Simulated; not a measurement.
**Computing U for Gd in GdAgGe**

Aim: a Hubbard U for Gd in GdAgGe from linear response.

Program: an electronic-structure code. Level of theory: functionals named at each step; plane waves, collinear spin, no spin–orbit coupling. Results are calculated unless marked as measured.

## 1. Set-up

The structure is hexagonal, space group P-62m (No. 189). Conventional cell: a = 7.165 Å, b = 7.165 Å, c = 4.234 Å, α = 90.00°, β = 90.00°, γ = 120.00°. Nearest to Gd lie 5 Ge at 2.99 to 3.02 Å and 2 Ag at 3.20 Å. Nearest to Ag lie 4 Ge at 2.74 to 2.77 Å and 2 Ag at 3.09 Å and 2 Gd at 3.20 Å. Nearest to Ge lie 3 Ag at 2.74 Å and 6 Gd at 3.02 Å. Nearest to Ge lie 6 Ag at 2.77 Å and 3 Gd at 2.99 Å. Farther neighbours are not listed.

## 2. The reference order

The response depends on the magnetic state, so a state is chosen first, with a typed U.

2 starts were run under PBE with U = 6.12 eV on Gd f; the lowest per atom is taken, and its run is shown. Energies are taken at zero occupation width.

input.yaml

```yaml
crystal:
  lattice:
    - [7.1654, 0.0, 0.0]
    - [-3.5827, 6.205418428, 0.0]
    - [0.0, 0.0, 4.2341]
  atoms:
    - { symbol: Gd, position: [0.41674, 0.0, 0.0], spin: 7.0 }
    - { symbol: Gd, position: [0.58326, 0.58326, 0.0], spin: 7.0 }
    - { symbol: Gd, position: [0.0, 0.41674, 0.0], spin: -7.0 }
    - { symbol: Ag, position: [0.75131, 0.0, 0.5] }
    - { symbol: Ag, position: [0.24869, 0.24869, 0.5] }
    - { symbol: Ag, position: [0.0, 0.75131, 0.5] }
    - { symbol: Ge, position: [0.666666667, 0.333333333, 0.5] }
    - { symbol: Ge, position: [0.333333333, 0.666666667, 0.5] }
    - { symbol: Ge, position: [0.0, 0.0, 0.0] }
magnetization:
  spin_polarized: true
kpoints:
  mp_grid: { grid: [6, 6, 9] }
hamiltonian:
  xc: pbe
  hubbard: { sites: [{ species: Gd, l: f, u_eff: 6.12 }] }
scf:
  occupations: { method: fermi_dirac, width: 0.1 }
output:
  eigenvalues: true
  write_density: true
  write_potential: true
  elf: true
  volumetric_format: npy
```

Command:

```bash
dft run input.yaml --threads 4 --pin off --max-ram 9216MiB --backend cpu --events-out ev --progress --plain --runs-dir out
```

Numbers of over 12 decimals in the logs are rounded to 6 here.

The program printed:

```text
Gd: projections on atomic orbitals take those of the free atom [Kr 4d10] 4f7 5s2 5p6 5d1 6s2, of charge +0.00 (hamiltonian.pseudopotentials.projection_atoms); the dataset's partial waves leave at most 2.5e-4 of an orbital's norm unspanned inside its sphere
Ag: projections on atomic orbitals take those of the free atom [Ar 3d10] 4s2 4p6 4d10 5s1, of charge +0.00 (hamiltonian.pseudopotentials.projection_atoms); the dataset's partial waves leave at most 1.2e-5 of an orbital's norm unspanned inside its sphere
Ge: projections on atomic orbitals take those of the free atom [Ar] 3d10 4s2 4p2, of charge +0.00 (hamiltonian.pseudopotentials.projection_atoms); the dataset's partial waves leave at most 1.2e-6 of an orbital's norm unspanned inside its sphere
Engine: dft, aarch64-unknown-linux-gnu
Pseudopotentials: kind: paw
Pseudopotential: Gd, paw, valence charge 18, recommended cutoff 420 eV (normal), Gd.paw
Pseudopotential: Ag, paw, valence charge 19, recommended cutoff 420 eV (normal), Ag.paw
Pseudopotential: Ge, paw, valence charge 14, recommended cutoff 420 eV (normal), Ge.paw
Functional definition: PBE
  parameter kappa = 0.804
  parameter beta = 0.066725
  exchange = pbe_x(kappa = kappa, mu = beta*pi^2/3)
  correlation = pbe_c(beta = beta)
Crystal: 9 atoms, lattice volume = 188.266 Å³
Basis set: ecut = 420 eV, 3645 PW (Γ)
Bands: 105, of which v1, the nominal top of the filled ones, is band 77 counted from 1 (76 counted from 0)
Symmetry: 4 space group operations
Space group: Amm2 (ITA 38), of the structure as read, at distance tolerance 5.7e-5 Å
[...]
Spin contamination: 7.1566 ħ² per cell (⟨S²⟩ above its minimum at these occupations)
Per-site moments (μB) at R_I (Å): [(7.086239, 1.231770), (7.086239, 1.231770), (-7.115206, 1.231770), (-0.00801722, 1.131276), (-0.00801722, 1.131276), (-0.00520963, 1.131276), (-0.021052, 1.131276), (-0.021052, 1.131276), (-0.013220, 1.141462)]
Free energy (F): -63658.669059 eV
Harris-Foulkes:  -63658.669059 eV  (|F-HF|=1.73e-8)
Internal energy: -63658.618766 eV  (E = F + TS)
E sigma→0 (E₀):  -63658.643912 eV
Entropy (-TS):   -0.050293 eV (-5.588 meV/atom)
Fermi energy:    14.690693 eV
--- Per-component energies (eV) ---
  E_band       = -1094.893096
  E_kinetic    = 3135.015894
  E_local      = -19491.329547  (includes V_loc(G=0)·N_el)
  E_nonlocal   = 2343.405086
  E_hartree    = 8560.113819
  E_xc         = -1490.333083
  E_vxc        = -1669.550473  (∫ρ·V_xc dr)
  E_hubbard    = 0.206304  (on-site DFT+U / exact-exchange correction)
  E_vhub       = -63.988568  (the Hubbard potential's part of the band-sum identity)
  E_paw        = -37102.521571  (= ΣΔE_a)
  E_vpaw       = -2468.669312  (= ΣTr[D̂ρ^β])
  E_aug_tail   = 0.001720  (compensation charges beyond the density's cutoff)
  E_ewald      = -19613.177387
  E_smearing   = -0.050293  (= −TS)
  E_closure    = 0.000000  (closes the sum)
  Σ components = -63658.669059   (vs F -63658.669059, Δ=0.00e0)
--- Band table (eV; the first three rows and the last of 130) ---
  k-point 0 ↑: bands = [... 73 lower, 11.8258, 11.9325, 13.2946, 14.0904, 14.3546, 14.6161, 14.7983, 15.3080, ... 24 higher]
  k-point 1 ↑: bands = [... 73 lower, 11.9182, 12.0326, 13.2406, 13.3044, 14.5016, 14.5566, 14.7569, 15.0071, ... 24 higher]
  k-point 2 ↑: bands = [... 73 lower, 12.1610, 12.2454, 12.3770, 13.3394, 13.5220, 14.0794, 14.0883, 15.3216, ... 24 higher]
  k-point 64 ↓: bands = [... 73 lower, 15.4846, 15.9565, 16.1614, 16.7603, 16.9374, 17.2424, 17.4162, 17.4360, ... 24 higher]
Occupation matrices written to <dir>
[key lines of the parts left out:]
SCF converged after 18 iterations (9 of them in the search for the orbital order of the open f shells)
Magnetization: 7.0698 μB (80.0349 up, 72.9651 down)
```

Run time: 4.1 min. Hardware: 4 threads of Arm Neoverse V1, shared host; peak memory 2.5 GiB.

| start | atoms | final state | energy (meV an atom) |
| --- | --- | --- | --- |
| parallel +++ | 9 | ferromagnetic | 3.6 |
| uncompensated ++− | 9 | ferrimagnetic | 0.0 |

Spin moment in the sphere by atom:

| atom | spin moment in the sphere (μB) |
| --- | --- |
| Gd1 | 7.09 |
| Gd2 | 7.09 |
| Gd3 | -7.12 |
| Ag4 | -0.01 |
| Ag5 | -0.01 |
| Ag6 | -0.01 |
| Ge7 | -0.02 |
| Ge8 | -0.02 |
| Ge9 | -0.01 |

Spin density of the uncompensated ++− start:

Spin density in the ac plane at fractional y = 0.000, with atoms of Gd and Ag and Ge within 0.2 Å of it.

Ten even steps from '_' (0 e/Å³) to '@' (13 e/Å³), each cell a mean:
```
______________--##==____________________
________________..______________________
________________________________________
________________________________________
________________________________________
________________________________________
________________________________________
________________________________________
________________________________________
______________..--::____________________
______________==@@**..__________________
```
Columns run along a (7.2 Å), rows up along c (4.2 Å). Atoms in or near the plane, at fractional coordinates: Gd at (0.42, 0.00), Ag at (0.75, 0.50), Ge at (0.00, 0.00).

## 3. PBE

A run without U, to see what the plain functional makes of this start.

input.yaml

```yaml
crystal:
  lattice:
    - [7.1654, 0.0, 0.0]
    - [-3.5827, 6.205418428, 0.0]
    - [0.0, 0.0, 4.2341]
  atoms:
    - { symbol: Gd, position: [0.41674, 0.0, 0.0], spin: 7.8 }
    - { symbol: Gd, position: [0.58326, 0.58326, 0.0], spin: 7.8 }
    - { symbol: Gd, position: [0.0, 0.41674, 0.0], spin: -7.8 }
    - { symbol: Ag, position: [0.75131, 0.0, 0.5] }
    - { symbol: Ag, position: [0.24869, 0.24869, 0.5] }
    - { symbol: Ag, position: [0.0, 0.75131, 0.5] }
    - { symbol: Ge, position: [0.666666667, 0.333333333, 0.5] }
    - { symbol: Ge, position: [0.333333333, 0.666666667, 0.5] }
    - { symbol: Ge, position: [0.0, 0.0, 0.0] }
magnetization:
  spin_polarized: true
kpoints:
  mp_grid: { grid: [7, 7, 10] }
hamiltonian:
  xc: pbe
scf:
  occupations: { method: fermi_dirac, width: 0.1 }
output:
  eigenvalues: true
```

The program printed:

```text
Warning: where an SCF of this run starts from atoms to list the orders of its open shells, Gd (sites 0, 1, from 0) starts with 6.64 μB on its 4f shell and 0.64 μB on its 5d shell, in the place of the 7.80 μB that the deck gives it: its open shells can hold no more by Hund's first rule. To start from spheres of the given moment, type scf.initial_density.shell_occupations: []
[...]
Crystal: 9 atoms, lattice volume = 188.266 Å³
Basis set: ecut = 420 eV, 3645 PW (Γ)
Bands: 106, of which v1, the nominal top of the filled ones, is band 77 counted from 1 (76 counted from 0)
Symmetry: 4 space group operations
[...]
k-points: 96 of 490 (time reversal used)
[...]
Starting moments: Σ|m| = 23.4 μB on 3 of 9 sites
[...]
SCF iter   1: F=—  HF=-63671.601421 eV  |F-HF|=—  |Δ(HF+E_count)|=         —  Δρ=8.83e-2 (↑8.82e-2 ↓8.83e-2)  dr2=1.09e2  dr2_m=1.08e-1  M=7.024 μB ∫|m|=21.383 μB  β_m=0.30  ethr=3.10e-3  ⟨swp⟩=5.0  Hψ=62449  notcnv=0  defer=738
[...]
SCF iter  14: F=-63659.167494 eV  HF=-63659.167494 eV  |F-HF|=2.59e-8  |Δ(HF+E_count)|=   2.28e-8  Δρ=2.30e-6 (↑1.27e-6 ↓2.30e-6)  dr2=2.54e-8  dr2_m=1.85e-9  M=7.022 μB ∫|m|=21.481 μB  ethr=6.54e-11  ⟨swp⟩=11.0  Hψ=60943  notcnv=0
SCF 1 converged in 14 iterations: F = -63659.167494 eV  dr2 = 2.54e-8
[...]
SCF converged after 14 iterations
Magnetization: 7.0217 μB (80.0108 up, 72.9892 down)
Absolute magnetization: 21.4880 μB (∫|ρ↑−ρ↓|, with the PAW one-centre terms)
[...]
Per-site moments (μB) at R_I (Å): [(6.965395, 1.231770), (6.965395, 1.231770), (-6.978659, 1.231770), (-0.00397851, 1.131276), (-0.00397851, 1.131276), (-0.00322238, 1.131276), (-0.015350, 1.131276), (-0.015350, 1.131276), (-0.009931, 1.141462)]
Free energy (F): -63659.167494 eV
[...]
Internal energy: -63659.087559 eV  (E = F + TS)
E sigma→0 (E₀):  -63659.127527 eV
Entropy (-TS):   -0.079935 eV (-8.882 meV/atom)
Fermi energy:    14.620103 eV
[...]
--- Band table (eV; the first three rows and the last of 192) ---
  k-point 0 ↑: bands = [... 73 lower, 11.8156, 11.9217, 13.3119, 14.1129, 14.2669, 14.6358, 14.6634, 15.1320, ... 25 higher]
  k-point 1 ↑: bands = [... 73 lower, 11.8904, 12.0024, 13.3205, 13.3491, 14.5081, 14.5372, 14.7223, 14.8039, ... 25 higher]
  k-point 2 ↑: bands = [... 73 lower, 12.1520, 12.2794, 12.3844, 13.3495, 13.7193, 14.1483, 14.1937, 15.0899, ... 25 higher]
  k-point 95 ↓: bands = [... 73 lower, 15.1154, 15.1666, 15.2078, 15.2402, 15.2486, 15.2875, 15.2921, 15.3169, ... 25 higher]
```

The job ended after 3.2 min (4 threads; peak memory 2.6 GiB; 13 min of CPU time).

Read from the output:

| Property | Result |
| --- | --- |
| net moment | 7.022 μB |
| final state | ferrimagnetic |
| largest moment | 6.979 μB |

## 4. PBE, one cell

The cheapest recipe shifts the site in the one cell.

input.yaml, as its differences from that of step 3:

```diff
@@ -18,5 +18,6 @@
 kpoints:
-  mp_grid: { grid: [7, 7, 10] }
+  mp_grid: { grid: [5, 5, 7] }
 hamiltonian:
   xc: pbe
+  hubbard: { sites: [{ species: Gd, l: f, u_eff: linear-response }] }
 scf:
```

The program printed:

```text
[...]
davidson cushion auto → off  (block headroom 25 ≥ Hubbard manifold empty extent 10; pin scf.eigensolver.cushion to override)
LR-U cycle 1: input U_eff = [0.000, 0.000, 0.000] eV
Crystal: 9 atoms, lattice volume = 188.266 Å³
Basis set: ecut = 420 eV, 3645 PW (Γ)
Bands: 106, of which v1, the nominal top of the filled ones, is band 77 counted from 1 (76 counted from 0)
Symmetry: 4 space group operations
[...]
k-points: 36 of 175 (time reversal used)
[...]
Starting moments: Σ|m| = 23.4 μB on 3 of 9 sites
[...]
SCF iter   1: F=—  HF=-63667.237489 eV  |F-HF|=—  |Δ(HF+E_count)|=         —  Δρ=1.90e-1 (↑1.90e-1 ↓1.80e-1)  dr2=3.69e2  dr2_m=1.09e1  M=5.222 μB ∫|m|=16.053 μB  β_m=0.30  ethr=1.00e-1  ⟨swp⟩=5.0  Hψ=19107  notcnv=0
[...]
SCF iter  13: F=—  HF=-63659.108321 eV  |F-HF|=—  |Δ(HF+E_count)|=   5.46e-2  Δρ=8.86e-4 (↑8.02e-4 ↓8.86e-4)  dr2=2.22e-4  dr2_m=1.16e-3  M=7.032 μB ∫|m|=21.482 μB  β_m=0.30  ethr=3.67e-6  ⟨swp⟩=4.0  Hψ=16751  notcnv=0  defer=1
[...]
spin-set hold released at iteration 13 (site moments contracting): the magnetisation degrees of freedom join the quasi-Newton model from the next iteration; the mixer history was flushed
SCF iter  14: F=—  HF=-63659.136631 eV  |F-HF|=—  |Δ(HF+E_count)|=   2.83e-2  Δρ=6.30e-4 (↑5.29e-4 ↓6.30e-4)  dr2=5.15e-4  dr2_m=4.54e-4  M=7.034 μB ∫|m|=21.487 μB  β_m=0.65  ethr=1.45e-7  ⟨swp⟩=4.1  Hψ=19028  notcnv=0
[...]
SCF iter  27: F=-63659.165921 eV  HF=-63659.165921 eV  |F-HF|=1.46e-11  |Δ(HF+E_count)|=  1.46e-11  Δρ=3.81e-8 (↑2.31e-8 ↓3.81e-8)  dr2=4.55e-12  dr2_m=6.79e-13  M=7.034 μB ∫|m|=21.485 μB  ethr=3.39e-12 (applied; sched 1.00e-12)  ⟨swp⟩=2.0  Hψ=13936  notcnv=0
SCF 1 converged in 27 iterations: F = -63659.165921 eV  dr2 = 4.55e-12
[...]
Symmetry: 2 space group operations
k-points: 52 of 175 (time reversal used)
[...]
Starting moments: Σ|m| = 23.4 μB on 3 of 9 sites; this step starts from the density that it was given
[...]
SCF 2 converged in 11 iterations: F = -63659.076968 eV  dr2 = 6.08e-12
[...]
SCF 3 converged in 12 iterations: F = -63659.254890 eV  dr2 = 4.36e-12
[...]
SCF 4 converged in 11 iterations: F = -63659.076998 eV  dr2 = 8.04e-12
[...]
SCF 5 converged in 11 iterations: F = -63659.254861 eV  dr2 = 6.82e-12
LR-U cycle 1: largest |computed − input| of the U and V asked for = 5.2712 eV
LR-U result after 1 cycle(s), on one cell, whose images are shifted too, at d_alpha = 0.0125 eV:
  orbit [0, 1]: n₀ = 7.1169, χ₀ = -0.2191 eV⁻¹, χ = -0.1015 eV⁻¹, U = 5.271 eV (written back: yes)
  orbit [2]: n₀ = 7.1145, χ₀ = -0.2219 eV⁻¹, χ = -0.1024 eV⁻¹, U = 5.248 eV (written back: yes)
Signs of the perturbation — the screened responses to the two lie 0.51 % off their mean on orbit [2]
[...]
SCF 6 converged in 15 iterations: F = -63658.699581 eV  dr2 = 1.54e-8
SCF converged after 15 iterations
Magnetization: 7.0704 μB (80.0352 up, 72.9648 down)
Absolute magnetization: 21.9362 μB (∫|ρ↑−ρ↓|, with the PAW one-centre terms)
[...]
Per-site moments (μB) at R_I (Å): [(7.082031, 1.231770), (7.082031, 1.231770), (-7.109822, 1.231770), (-0.00762115, 1.131276), (-0.00762115, 1.131276), (-0.00525383, 1.131276), (-0.020893, 1.131276), (-0.020893, 1.131276), (-0.012873, 1.141462)]
Free energy (F): -63658.699581 eV
[...]
Internal energy: -63658.648478 eV  (E = F + TS)
E sigma→0 (E₀):  -63658.674029 eV
Entropy (-TS):   -0.051103 eV (-5.678 meV/atom)
Fermi energy:    14.658731 eV
[...]
--- Band table (eV; the first three rows and the last of 72) ---
  k-point 0 ↑: bands = [... 73 lower, 11.8248, 11.9315, 13.2974, 14.0917, 14.3518, 14.6156, 14.7920, 15.3096, ... 25 higher]
  k-point 1 ↑: bands = [... 73 lower, 11.9842, 12.1031, 12.9352, 13.3146, 14.3577, 14.4071, 14.4762, 15.1667, ... 25 higher]
  k-point 2 ↑: bands = [... 73 lower, 11.5897, 12.5378, 12.6755, 12.8944, 13.3733, 13.7817, 13.8043, 15.4537, ... 25 higher]
  k-point 35 ↓: bands = [... 73 lower, 15.7469, 16.0634, 16.1436, 16.6282, 16.9393, 17.0301, 17.1482, 17.1820, ... 25 higher]
Occupation matrices written to <dir>
```

It took 11 min on 4 threads; peak memory 2.3 GiB.

Site by site:

| site | electrons | χ₀ (1/eV) | χ (1/eV) | U (eV) |
| --- | --- | --- | --- | --- |
| Gd1 and 1 alike | 7.117 | -0.2191 | -0.1015 | 5.27 |
| Gd3 | 7.115 | -0.2219 | -0.1024 | 5.25 |

For Gd1 the on-site elements alone give 1/χ₀ − 1/χ = 5.29 eV, the inverses of the full matrices 5.25 eV, and the program reports 5.27 eV, after an interpolation towards a dense mesh that it makes on unshifted meshes and on single cells of several shells. The state, moments and gap printed next belong to the closing SCF at this U.

Read from the output:

```
net moment     : 7.07 μB
final state    : ferrimagnetic
largest moment : 7.11 μB
```

U on Gd is 5.26 eV, as a mean over unlike sites. All images of the site are shifted together here, so the value is not converged.

## 5. PBE, q-mesh 1×1×2

A mesh of wavevectors stands for a supercell in which the shifted site is farther from its images.

input.yaml, as its differences from that of step 4:

```diff
@@ -18,6 +18,8 @@
 kpoints:
-  mp_grid: { grid: [5, 5, 7] }
+  mp_grid: { grid: [5, 5, 8] }
 hamiltonian:
   xc: pbe
-  hubbard: { sites: [{ species: Gd, l: f, u_eff: linear-response }] }
+  hubbard:
+    sites: [{ species: Gd, l: f, u_eff: linear-response }]
+    lr: { qmesh: [1, 1, 2] }
 scf:
```

The program printed:

```text
Gd: projections on atomic orbitals take those of the free atom [Kr 4d10] 4f7 5s2 5p6 5d1 6s2, of charge +0.00 (hamiltonian.pseudopotentials.projection_atoms); the dataset's partial waves leave at most 2.5e-4 of an orbital's norm unspanned inside its sphere
Ag: projections on atomic orbitals take those of the free atom [Ar 3d10] 4s2 4p6 4d10 5s1, of charge +0.00 (hamiltonian.pseudopotentials.projection_atoms); the dataset's partial waves leave at most 1.2e-5 of an orbital's norm unspanned inside its sphere
Ge: projections on atomic orbitals take those of the free atom [Ar] 3d10 4s2 4p2, of charge +0.00 (hamiltonian.pseudopotentials.projection_atoms); the dataset's partial waves leave at most 1.2e-6 of an orbital's norm unspanned inside its sphere
Engine: dft, aarch64-unknown-linux-gnu
Pseudopotentials: kind: paw
Pseudopotential: Gd, paw, valence charge 18, recommended cutoff 420 eV (normal), Gd.paw
Pseudopotential: Ag, paw, valence charge 19, recommended cutoff 420 eV (normal), Ag.paw
Pseudopotential: Ge, paw, valence charge 14, recommended cutoff 420 eV (normal), Ge.paw
Functional definition: PBE
  parameter kappa = 0.804
  parameter beta = 0.066725
  exchange = pbe_x(kappa = kappa, mu = beta*pi^2/3)
  correlation = pbe_c(beta = beta)
davidson cushion auto → off  (block headroom 25 ≥ Hubbard manifold empty extent 10; pin scf.eigensolver.cushion to override)
LR-U cycle 1: input U_eff = [0.000, 0.000, 0.000] eV
Crystal: 9 atoms, lattice volume = 188.266 Å³
Basis set: ecut = 420 eV, 3645 PW (Γ)
Bands: 106, of which v1, the nominal top of the filled ones, is band 77 counted from 1 (76 counted from 0)
[...]
spin=Collinear: Kerker preconditioning applied to the charge; magnetization (m = ρ↑ − ρ↓) channel mixes plain (no charge-response kernel on spin).
[...]
spin-set hold released at iteration 6 (site moments contracting): the magnetisation degrees of freedom join the quasi-Newton model from the next iteration; the mixer history was flushed
[...]
Step cancelled. What follows is not a result of the run: it is the report of the last solve that finished, which converged after 25 SCF iterations.
Magnetization: 7.0271 μB (80.0136 up, 72.9864 down)
Absolute magnetization: 21.4901 μB (∫|ρ↑−ρ↓|, with the PAW one-centre terms)
Spin contamination: 7.1141 ħ² per cell (⟨S²⟩ above its minimum at these occupations)
Per-site moments (μB) at R_I (Å): [(6.966333, 1.231770), (6.966333, 1.231770), (-6.978743, 1.231770), (-0.0037675, 1.131276), (-0.0037675, 1.131276), (-0.00318524, 1.131276), (-0.015218, 1.131276), (-0.015218, 1.131276), (-0.00946605, 1.141462)]
Free energy (F): -63659.166094 eV
Harris-Foulkes:  -63659.166094 eV  (|F-HF|=1.46e-11)
Internal energy: -63659.086722 eV  (E = F + TS)
E sigma→0 (E₀):  -63659.126408 eV
Entropy (-TS):   -0.079371 eV (-8.819 meV/atom)
Fermi energy:    14.609034 eV
--- Per-component energies (eV) ---
  E_band       = -1015.391277
  E_kinetic    = 3128.423515
  E_local      = -19513.195349  (includes V_loc(G=0)·N_el)
  E_nonlocal   = 2358.578736
  E_hartree    = 8577.290081
  E_xc         = -1486.878812
  E_vxc        = -1665.206083  (∫ρ·V_xc dr)
  E_paw        = -37110.129226  (= ΣΔE_a)
  E_vpaw       = -2478.573960  (= ΣTr[D̂ρ^β])
  E_aug_tail   = 0.001720  (compensation charges beyond the density's cutoff)
  E_ewald      = -19613.177387
  E_smearing   = -0.079371  (= −TS)
  E_closure    = 0.000000  (closes the sum)
  Σ components = -63659.166094   (vs F -63659.166094, Δ=0.00e0)
End of that report.
Error: SIGTERM received: cancelled by the caller after 13 completed SCF iterations
```

Elapsed: 19 min, on 4 threads; peak memory 4.8 GiB.

The run was stopped unfinished when the time set aside for it ran out, so what it printed is not taken as a result.

(Continued in part 2 of 2.)

[Logs and program files are shortened in this print: banners, set-up blocks, solver, clock and traceback lines can be left out without a mark of their own.]

[Logs are printed without paths, hosts, clocks, repeated set-up lines and the standing remarks that a program may print on its own settings, such as how far it seeks lower states.]

[Hosts, paths, dates, database ids (printed as entryN), source tags and the programs' standing remarks are cut or masked in the printed files.]

[Where a cell is said to come from a database of computed structures, the database is the Materials Project.]
